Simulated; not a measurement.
## Tc of TiSe2 (P-3m1) from its phonons

Wanted: λ, ω_log and Tc of TiSe2 (P-3m1). The cell shown first is a relaxed one, from steps not shown here.

Program: an electronic-structure code. Level of theory: DFT LDA, scalar-relativistic, plane waves, PAW, in the first sound run; inputs show where later runs differ. Results are calculated unless marked as measured.

## Step 1: The cell after earlier relaxation steps

Symmetry: P-3m1, No. 164, trigonal system. The conventional cell has a = 3.443 Å, b = 3.443 Å, c = 5.780 Å, α = 90.00°, β = 90.00°, γ = 120.00°. Ti has 6 Se at 2.51 Å nearest. Se has 3 Ti at 2.51 Å nearest. Farther neighbours and most contacts between anions are not listed.

## Step 2: Coupling and resistivity: LDA at its own relaxed cell

The run that gives the couplings also evaluates McMillan's and Allen and Dynes's formulas and, where asked, the Eliashberg equations, over a range of μ*.

File input.yaml:

```yaml
crystal:
  lattice:
    - [3.4426144042, 0.0, 0.0]
    - [-1.7213072021, 2.9813915295, 0.0]
    - [0.0, 0.0, 5.7801439271]
  atoms:
    - { symbol: Ti, position: [0.0, 0.0, 0.0] }
    - { symbol: Se, position: [0.3333333333, 0.6666666667, 0.2653450684] }
    - { symbol: Se, position: [0.6666666667, 0.3333333333, 0.7346549316] }
kpoints:
  mp_grid: { grid: [9, 9, 4] }
hamiltonian:
  xc: lda
scf:
  occupations: { method: methfessel_paxton, width: 0.2 }
output:
  eigenvalues: true
phonons:
  method: dfpt
  qmesh: [3, 3, 1]
  temperatures: { t_max: 1000, t_step: 50 }
  qpath:
    path:
      - [[0.0, 0.0, 0.0], [0.5, 0.0, 0.0], [0.33333333, 0.33333333, 0.0], [0.0, 0.0, 0.0], [0.0, 0.0, 0.5], [0.5, 0.0, 0.5], [0.33333333, 0.33333333, 0.5], [0.0, 0.0, 0.5]]
      - [[0.5, 0.0, 0.5], [0.5, 0.0, 0.0]]
      - [[0.33333333, 0.33333333, 0.5], [0.33333333, 0.33333333, 0.0]]
    npoints: 10
  electrical_resistivity:
    mesh: [12, 12, 8]
    temperatures: [20.0, 50.0, 80.0, 100.0, 150.0, 200.0, 273.0, 300.0, 400.0, 500.0, 600.0, 800.0]
  superconductivity: { mesh: [12, 12, 8], eliashberg_equations: false }
```

Started as:

```sh
$ dft run input.yaml --threads 8 --pin off --max-ram 16384MiB --backend cpu --events-out ev --progress --plain --runs-dir out
```

Numbers of over 12 decimals in the logs are rounded to 6 here.

The log of the run:

```text
Engine: dft, aarch64-unknown-linux-gnu
Pseudopotentials: kind: paw
Pseudopotential: Ti, paw, valence charge 12, recommended cutoff 420 eV (normal), Ti.paw
Pseudopotential: Se, paw, valence charge 16, recommended cutoff 420 eV (normal), Se.paw
Functional definition: SPW92
  exchange = slater_x
  correlation = pw_c
Crystal: 3 atoms, lattice volume = 59.326 Å³
Basis set: ecut = 420 eV, 1135 PW (Γ), exchange–correlation on 48×48×80 points (8 copies of the dense FFT grid, shifted against one another)
Bands: 27, of which v1, the nominal top of the filled ones, is band 22 counted from 1 (21 counted from 0)
Symmetry: 12 space group operations
k-points: 43 of 324
Non-local potential: Ti, projectors of the file, l = 0: 3, l = 1: 2, l = 2: 3, l = 3: 1
Non-local potential: Se, projectors of the file, l = 0: 2, l = 1: 2, l = 2: 3, l = 3: 1
PAW form: soft (Blöchl's): semilocal exchange-correlation on the pseudo side does not see the compensation charge
PAW frozen core: Ti, regenerated for the run's functional, and the local potential with it (the file was generated under x = pbe(κ = 0.804, μ = 0.219515), c = pbe(β = 0.066725))
PAW frozen core: Se, regenerated for the run's functional, and the local potential with it (the file was generated under x = pbe(κ = 0.804, μ = 0.219515), c = pbe(β = 0.066725))
PAW one-centre angular grid: Ti, 590 points (default); XC on 64 Gauss nodes
PAW one-centre angular grid: Se, 590 points (default); XC on 64 Gauss nodes
Initial density: superposition of atomic densities (neutral atoms: chi_scale 0, normalization atom), corrected by the library's trained network
Initial wavefunctions: pseudopotential atomic-orbital guess
Functional: x = slater, c = lda
SCF iter   1: F=—  HF=-13220.311063 eV  |F-HF|=—  |Δ(HF+E_count)|=         —  Δρ=5.41e-3  dr2=9.97e-3  ethr=1.77e-3  ⟨swp⟩=5.0  Hψ=4185  notcnv=0
preconditioner: auto → LDOS  [metal: Δε(μ)=0.123 eV  Ē_g=7.531 eV  σ=0.200 eV  W_gap=0.49  n_scr=22 (ndim 8)  ℏωp=19.3 eV  f_vac=0.015  D(μ)=0.81/eV (n_scr^D=2)  β→1.0]
SCF iter   2: F=—  HF=-13220.312755 eV  |F-HF|=—  |Δ(HF+E_count)|=   1.69e-3  S|Δr|=    0.00e0  Δρ=4.53e-3  dr2=2.37e-2  ethr=2.27e-5  ⟨swp⟩=2.3  Hψ=2337  notcnv=0
SCF iter   3: F=—  HF=-13220.310286 eV  |F-HF|=—  |Δ(HF+E_count)|=   2.47e-3  S|Δr|=    0.00e0  Δρ=1.54e-3  dr2=3.04e-3  ethr=2.27e-5  ⟨swp⟩=2.0  Hψ=1432  notcnv=0  defer=3
SCF iter   4: F=—  HF=-13220.309950 eV  |F-HF|=—  |Δ(HF+E_count)|=   3.36e-4  S|Δr|=    0.00e0  Δρ=2.52e-4  dr2=4.34e-5  ethr=6.90e-6  ⟨swp⟩=1.2  Hψ=1173  notcnv=0  defer=3
SCF iter   5: F=—  HF=-13220.309936 eV  |F-HF|=—  |Δ(HF+E_count)|=   1.38e-5  S|Δr|=    0.00e0  Δρ=3.19e-5  dr2=1.45e-6  ethr=9.87e-8  ⟨swp⟩=2.0  Hψ=2034  notcnv=0  defer=3
SCF iter   6: F=—  HF=-13220.309936 eV  |F-HF|=—  |Δ(HF+E_count)|=   8.00e-7  S|Δr|=    0.00e0  Δρ=1.31e-5  dr2=1.24e-7  ethr=3.29e-9  ⟨swp⟩=2.7  Hψ=2078  notcnv=0  defer=3
SCF iter   7: F=—  HF=-13220.309936 eV  |F-HF|=—  |Δ(HF+E_count)|=   2.71e-8  S|Δr|=    0.00e0  Δρ=2.22e-6  dr2=2.86e-9  ethr=2.82e-10  ⟨swp⟩=2.7  Hψ=2013  notcnv=0  defer=3
SCF iter   8: F=—  HF=-13220.309936 eV  |F-HF|=—  |Δ(HF+E_count)|=  1.40e-10  S|Δr|=    0.00e0  Δρ=2.47e-7  dr2=2.05e-11  ethr=6.49e-12  ⟨swp⟩=2.0  Hψ=1413  notcnv=0  defer=3
SCF iter   9: F=-13220.309936 eV  HF=-13220.309936 eV  |F-HF|=5.46e-12  |Δ(HF+E_count)|=  9.09e-12  S|Δr|=    0.00e0  Δρ=2.54e-8  dr2=2.20e-13  ethr=1.00e-12  ⟨swp⟩=5.4  Hψ=4528  notcnv=0
SCF 1 converged in 9 iterations: F = -13220.309936 eV  dr2 = 2.20e-13
  greatest PAW one-centre occupation: 1.000 electrons in one spin orbital (limit 2), on the Se atom at site 2 (counted from 0), in its partial waves of l = 2
phonons: the bands overlap, so this run is a metal and interpolates without the dipole-dipole term. If the crystal is really an insulator or semiconductor, its LO-TO splitting is missing
NSCF: frozen V_eff on 43 k-points
NSCF: frozen V_eff on 95 k-points
DFPT response loops at q = (0, 0, 0) (fractional): preconditioner auto → Kerker (q_TF=auto, 2.596 Å⁻¹) (partly filled bands, converged f_vac=0.014); β = 1.00, the filter's whole step (`scf.mixing.beta` (0.50) is not read by the response loops under this deck's `scf.mixing.preconditioner`; to damp them name `kerker` or `kerker_dos`, under which they read `scf.mixing.beta`, and type it under 1.00, their step now; both keys bind the ground state too); Broyden in place of MSR1
NSCF: frozen V_eff on 360 k-points
DFPT response loops at q = (0, 0.333333, 0) (fractional): mixed as the last ones told, above
NSCF: frozen V_eff on 342 k-points
DFPT response loops at q = (0.333333, 0.333333, 0) (fractional): mixed as the last ones told, above
SCF iter   1: F=—  HF=-13220.311063 eV  |F-HF|=—  |Δ(HF+E_count)|=         —  Δρ=5.41e-3  dr2=9.97e-3  ethr=1.77e-3  ⟨swp⟩=5.0  Hψ=4185  notcnv=0
SCF iter   2: F=—  HF=-13220.312755 eV  |F-HF|=—  |Δ(HF+E_count)|=   1.69e-3  S|Δr|=    0.00e0  Δρ=4.53e-3  dr2=2.37e-2  ethr=2.27e-5  ⟨swp⟩=2.3  Hψ=2337  notcnv=0
SCF iter   3: F=—  HF=-13220.310286 eV  |F-HF|=—  |Δ(HF+E_count)|=   2.47e-3  S|Δr|=    0.00e0  Δρ=1.54e-3  dr2=3.04e-3  ethr=2.27e-5  ⟨swp⟩=2.0  Hψ=1432  notcnv=0  defer=3
SCF iter   4: F=—  HF=-13220.309950 eV  |F-HF|=—  |Δ(HF+E_count)|=   3.36e-4  S|Δr|=    0.00e0  Δρ=2.52e-4  dr2=4.34e-5  ethr=6.90e-6  ⟨swp⟩=1.2  Hψ=1173  notcnv=0  defer=3
SCF iter   5: F=—  HF=-13220.309936 eV  |F-HF|=—  |Δ(HF+E_count)|=   1.38e-5  S|Δr|=    0.00e0  Δρ=3.19e-5  dr2=1.45e-6  ethr=9.87e-8  ⟨swp⟩=2.0  Hψ=2034  notcnv=0  defer=3
SCF iter   6: F=—  HF=-13220.309936 eV  |F-HF|=—  |Δ(HF+E_count)|=   8.00e-7  S|Δr|=    0.00e0  Δρ=1.31e-5  dr2=1.24e-7  ethr=3.29e-9  ⟨swp⟩=2.7  Hψ=2078  notcnv=0  defer=3
SCF iter   7: F=—  HF=-13220.309936 eV  |F-HF|=—  |Δ(HF+E_count)|=   2.71e-8  S|Δr|=    0.00e0  Δρ=2.22e-6  dr2=2.86e-9  ethr=2.82e-10  ⟨swp⟩=2.7  Hψ=2013  notcnv=0  defer=3
SCF iter   8: F=—  HF=-13220.309936 eV  |F-HF|=—  |Δ(HF+E_count)|=  1.40e-10  S|Δr|=    0.00e0  Δρ=2.47e-7  dr2=2.05e-11  ethr=6.49e-12  ⟨swp⟩=2.0  Hψ=1413  notcnv=0  defer=3
SCF iter   9: F=-13220.309936 eV  HF=-13220.309936 eV  |F-HF|=5.46e-12  |Δ(HF+E_count)|=  9.09e-12  S|Δr|=    0.00e0  Δρ=2.50e-8  dr2=2.06e-13  ethr=1.00e-12  ⟨swp⟩=2.3  Hψ=2290  notcnv=0
SCF 2 converged in 9 iterations: F = -13220.309936 eV  dr2 = 2.06e-13
NSCF: frozen V_eff on 131 k-points
SCF converged after 9 iterations
Stability not checked: this state was not tested for a lower state beside it, because cold or Methfessel-Paxton smearing, or corrected tetrahedra, fill the levels in a way that the test cannot read (fill_not_monotonic; see scf.lower_state_search)
Free energy (F): -13220.309936 eV
[...]
sum rule: each row above includes the acoustic sum rule's correction from the zone centre's row sums; it moved no ω² by more than (0.26 cm⁻¹)²
  mesh force constants: q→R imaginary residual 0.00e0; ASR residual 1.163e-5 → 0.000e0 eV/Å²; symmetrization residual 3.553e-15 eV/Å²
  interpolated dispersion: 93 rows × 9 modes
  density of states and harmonic sums: on the 21×21×11 q-mesh, interpolated from the force constants of a 3×3×1 supercell (no non-analytic term)
  largest difference from the sums on the solved wave vectors: F 6.95e-2 eV, S 9.81e-5 and C_V 2.87e-5 eV/K
  zero-point energy: 0.097177 eV/cell   skipped modes (ω ≤ 0): 3   left out of the sums: 6.87e-5 of the cell's modes: C_V's classical limit lies that fraction below 3 k_B per atom; for a crystal, a wire or a layer, F and S can be off by more, and a phonons.interpolated_qmesh denser along its periods is the remedy for the sampling
--- Electrical resistivity: potentials and phonons of a 3×3×1 supercell ---
  scattering by harmonic phonons alone, with no dipole-dipole term; scattering by other electrons, impurities, surfaces and spin disorder is left out, and so is spin–orbit coupling
  the resistivity is that of a variational response, whose dependence on the energy is improved iteratively
  at the Fermi level of each mesh (of a tensor a third of its trace):
           mesh   spin    states/(eV spin)  plasma energy (eV)         λ      λ_tr    ħω_log (meV)
        12×12×8                     0.5079              2.8728    0.3831    0.4782          18.336
          6×6×4                     0.4783              2.2261    0.2866    0.3768          18.867
  resistivity on the deck's mesh, µΩ·cm:
     T (K)       trace/3  mesh converged            xx            yy            zz    lowest order   relaxation time
     20.00     5.2173e-2              no     4.7860e-2     4.7860e-2     6.0800e-2       9.4129e-2         6.6759e-2
     50.00      2.0623e0              no      2.1505e0      2.1505e0      1.8859e0        3.1298e0          2.0207e0
     80.00      7.9195e0              no      8.2139e0      8.2139e0      7.3307e0        9.9319e0          7.4147e0
    100.00      1.2894e1              no      1.3242e1      1.3242e1      1.2198e1        1.5190e1          1.1960e1
    150.00      2.5904e1              no      2.6110e1      2.6110e1      2.5492e1        2.8598e1          2.3839e1
    200.00      3.8235e1              no      3.8197e1      3.8197e1      3.8311e1        4.1484e1          3.5110e1
    273.00      5.4744e1              no      5.4395e1      5.4395e1      5.5441e1        5.9173e1          5.0221e1
    300.00      6.0461e1              no      6.0012e1      6.0012e1      6.1358e1        6.5423e1          5.5459e1
    400.00      8.0146e1              no      7.9300e1      7.9300e1      8.1837e1        8.7419e1          7.3521e1
    500.00      9.7773e1              no      9.6432e1      9.6432e1      1.0046e2        1.0786e2          8.9743e1
    600.00      1.1367e2              no      1.1168e2      1.1168e2      1.1767e2        1.2695e2          1.0440e2
    800.00      1.4123e2              no      1.3741e2      1.3741e2      1.4888e2        1.6176e2          1.2998e2
  mean free path at 20 K (of a tensor a third of its trace): 7902 nm by what each carries, 5879 by the Fermi surface alone
  mean free path at 50 K (of a tensor a third of its trace): 236 nm by what each carries, 151 by the Fermi surface alone
  mean free path at 80 K (of a tensor a third of its trace): 57.4 nm by what each carries, 39.2 by the Fermi surface alone
  mean free path at 100 K (of a tensor a third of its trace): 33.5 nm by what each carries, 24.0 by the Fermi surface alone
  mean free path at 150 K (of a tensor a third of its trace): 15.5 nm by what each carries, 11.9 by the Fermi surface alone
  mean free path at 200 K (of a tensor a third of its trace): 10.3 nm by what each carries, 8.04 by the Fermi surface alone
  mean free path at 273 K (of a tensor a third of its trace): 7.17 nm by what each carries, 5.61 by the Fermi surface alone
  mean free path at 300 K (of a tensor a third of its trace): 6.52 nm by what each carries, 5.08 by the Fermi surface alone
  mean free path at 400 K (of a tensor a third of its trace): 5.03 nm by what each carries, 3.83 by the Fermi surface alone
  mean free path at 500 K (of a tensor a third of its trace): 4.23 nm by what each carries, 3.14 by the Fermi surface alone
  mean free path at 600 K (of a tensor a third of its trace): 3.73 nm by what each carries, 2.70 by the Fermi surface alone
  mean free path at 800 K (of a tensor a third of its trace): 3.12 nm by what each carries, 2.17 by the Fermi surface alone
  the resistivity times a path that all electrons share, by the Fermi surface of the deck's mesh alone (a third of the trace): 3.075e-15 Ω·m²
  not converged in the mesh (λ; λ_tr; the resistivity at 20 K by 24.63 %; the resistivity at 50 K by 49.64 %; the resistivity at 80 K by 48.38 %; the resistivity at 100 K by 46.67 %; the resistivity at 150 K by 46.18 %; the resistivity at 200 K by 48.55 %; the resistivity at 273 K by 52.64 %; the resistivity at 300 K by 53.82 %; the resistivity at 400 K by 56.82 %; the resistivity at 500 K by 57.13 %; the resistivity [...]
  vibrations of 9 cells: unjudged by the run; compare a larger repeat
  the changes of the potential over all sites missed a rigid shift's by 0.00 % (the site terms' by 0.03 %)
  between the force constants' wavevectors the phonons are obtained by Fourier interpolation alone: along a vector of fewer than three repeats the shortest translation of the supercell is 5.780 Å, and under 7.500 Å the phonon self-energy is left out by default: enlarge phonons.supercell (under dfpt, phonons.qmesh)
--- Superconductivity: potentials and phonons of a 3×3×1 supercell ---
  pairing by harmonic phonons, in the closed forms alone; spin fluctuations are left out, and so is spin–orbit coupling
           mesh         λ    ħω_log (meV)  μ* declared at (meV)
        12×12×8    0.3831          18.336               20.782
          6×6×4    0.2866          18.867               21.215
  λ by the species' shares of the modes' patterns: Ti 0.1396, Se 0.2436
  transition temperature on the deck's mesh (K), isotropic and anisotropic, restricted to the Fermi surface (FSR) and over the full bandwidth (FBW), and the last with the density of states resolved in a narrower window:
        μ*   McMillan   Allen–Dynes      iso. FSR      iso. FBW    aniso. FSR    aniso. FBW  narrow window
      0.08      1.122         1.140             -             -             -             -              -
      0.10      0.692         0.702             -             -             -             -              -
      0.12      0.386         0.391             -             -             -             -              -
      0.13      0.274         0.278             -             -             -             -              -
      0.14      0.187         0.189             -             -             -             -              -
      0.16      0.075         0.076             -             -             -             -              -
      0.20      0.004         0.004             -             -             -             -              -
  not judged without the Eliashberg equations: between neighbouring meshes, the two finest first, λ moves by 25.19 %
  vibrations of 9 cells: unjudged by the run; compare a larger repeat
  the changes of the potential over all sites missed a rigid shift's by 0.00 % (the site terms' by 0.03 %)
  between the force constants' wavevectors the phonons are obtained by Fourier interpolation alone: along a vector of fewer than three repeats the shortest translation of the supercell is 5.780 Å, and under 7.500 Å the phonon self-energy is left out by default: enlarge phonons.supercell (under dfpt, phonons.qmesh)
[key lines of the parts left out:]
Fermi energy:    10.742609 eV
```

Wall time 77 s (8 threads of Arm Neoverse V1, shared host); peak memory 1.1 GiB.

Reading the cycles: dr2 is the Hartree energy of the density residual (eV), the measure of convergence; HF is the Harris–Foulkes estimate of the energy, which meets the free energy F at convergence.

Numbers from this step:

* volume per atom: 19.78 Å³
* metallic on mesh: yes
* gap on the k-mesh: 0 eV
* zero point energy: 0.09718 eV/cell
* share of imaginary modes in the plain interpolation between solved wavevectors: 0
* highest frequency, solved or plainly interpolated: 331.7 cm⁻¹
* Debye temperature (second moment): 346 K
* resistivity at 300 K: 60.46 μΩ cm, mean of the axes
* coupling constant λ: 0.3831
* density of states at the Fermi level: 0.5079 states/eV a spin and cell
* log mean phonon energy ħω_log: 18.34 meV
* transport coupling constant λ_tr: 0.5375, 0.5375, 0.3597 (xx, yy, zz)
* Drude plasma energy: 3.044, 3.044, 2.495 eV (xx, yy, zz)
* resistivity times mean free path: 27.73, 27.73, 36.78 × 10⁻¹⁶ Ω m² (xx, yy, zz)
* second-moment phonon energy ħω₂: 20.78 meV

Transition temperatures:

| μ* | McMillan Tc (K) | Allen–Dynes Tc (K) |
| --- | --- | --- |
| 0.08 | 1.12 | 1.14 |
| 0.1 | 0.692 | 0.702 |
| 0.12 | 0.386 | 0.391 |
| 0.13 | 0.274 | 0.278 |
| 0.14 | 0.187 | 0.189 |
| 0.16 | 0.0749 | 0.0757 |
| 0.2 | 0.00439 | 0.00444 |

(Continued in part 2 of 2.)

[Logs are printed without paths, hosts, clocks, repeated set-up lines and the standing remarks that a program may print on its own settings, such as how far it seeks lower states.]

[Hosts, paths, dates, database ids (printed as entryN), source tags and the programs' standing remarks are cut or masked in the printed files.]
